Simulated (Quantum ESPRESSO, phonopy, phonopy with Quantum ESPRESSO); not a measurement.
Computed results, one entry a study.

```
NaI (Fm-3m): a volume series of phonon spectra
1.0
     0.00000    3.12825    3.12825
     3.12825    0.00000    3.12825
     3.12825    3.12825    0.00000
Na I
1 1
Direct
  0.00000 0.00000 0.00000
  0.50000 0.50000 0.50000
# method: DFT LDA, scalar-relativistic, plane waves, GBRV ultrasoft pseudopotentials
# program: Quantum ESPRESSO 7.5, phonopy with Quantum ESPRESSO 4.10.0 / 7.5 and phonopy 4.10.0
# settings of one run: cutoff 34 Ry, 6×6×6 k-mesh, fixed occupations, 2×2×2 supercell, supercell k mesh 3×3×3, displacement 0.02 Å
# notes: The printed pressures lie 0.40 GPa below −dE/dV of the same runs on average, in a series that spans 1.8 GPa: energy and stress disagree, as they do when the basis is incomplete, so the pressures are not converged, and volume, bulk modulus and expansion from the fit are rough. The supercell is 7.4 Å across at its narrowest and was not tested against a larger one: only its own wavevectors are exact, and acoustic branches between them, with the entropy at low temperature, can be off.
# volume expansion coefficient at 300 K: 127.7 1e-6/K
# isothermal bulk modulus at 300 K: 17.71 GPa
# C_P at 300 K: 26.16 J/mol-atom/K
# Grüneisen parameter at 300 K: 1.777
# mean mode Grüneisen parameter at 300 K: 1.87
```

Wall times in the study that this comes from, which may hold more runs than are used here (LDA, NaI, cutoff 34 Ry), on shared hosts:

| program | run | atoms | k-mesh | supercell | hardware | runs | wall time |
| --- | --- | --- | --- | --- | --- | --- | --- |
| Quantum ESPRESSO's pw.x | SCF | 2 | 6×6×6 | – | 8 MPI ranks of AMD EPYC 7B13 (Zen 3) | 7 | 2.5 to 2.9 s each |
| Quantum ESPRESSO's pw.x | cell relaxation | 2 | 6×6×6 | – | 8 MPI ranks of AMD EPYC 7B13 (Zen 3) | 1 | 8.9 s |
| Quantum ESPRESSO's ph.x | phonons by linear response | 2 | 6×6×6 | – | 8 MPI ranks of AMD EPYC 7B13 (Zen 3) | 6 | 20 to 22 s each |
| Quantum ESPRESSO's pw.x | SCF | 16 in the unit cell | 3×3×3 | 2×2×2 | 4 MPI ranks of AMD EPYC 7B13 (Zen 3) | 7 | 51 to 57 s each |

Each time is that of one step. Some steps read the files of earlier runs, which need not all be listed here.

[Logs are printed without paths, hosts, clocks, repeated set-up lines and the standing remarks that a program may print on its own settings, such as how far it seeks lower states.]

[Hosts, paths, dates, database ids (printed as entryN), source tags and the programs' standing remarks are cut or masked in the printed files.]

[A step with changed settings may run another functional than the one named; its input shows which.]
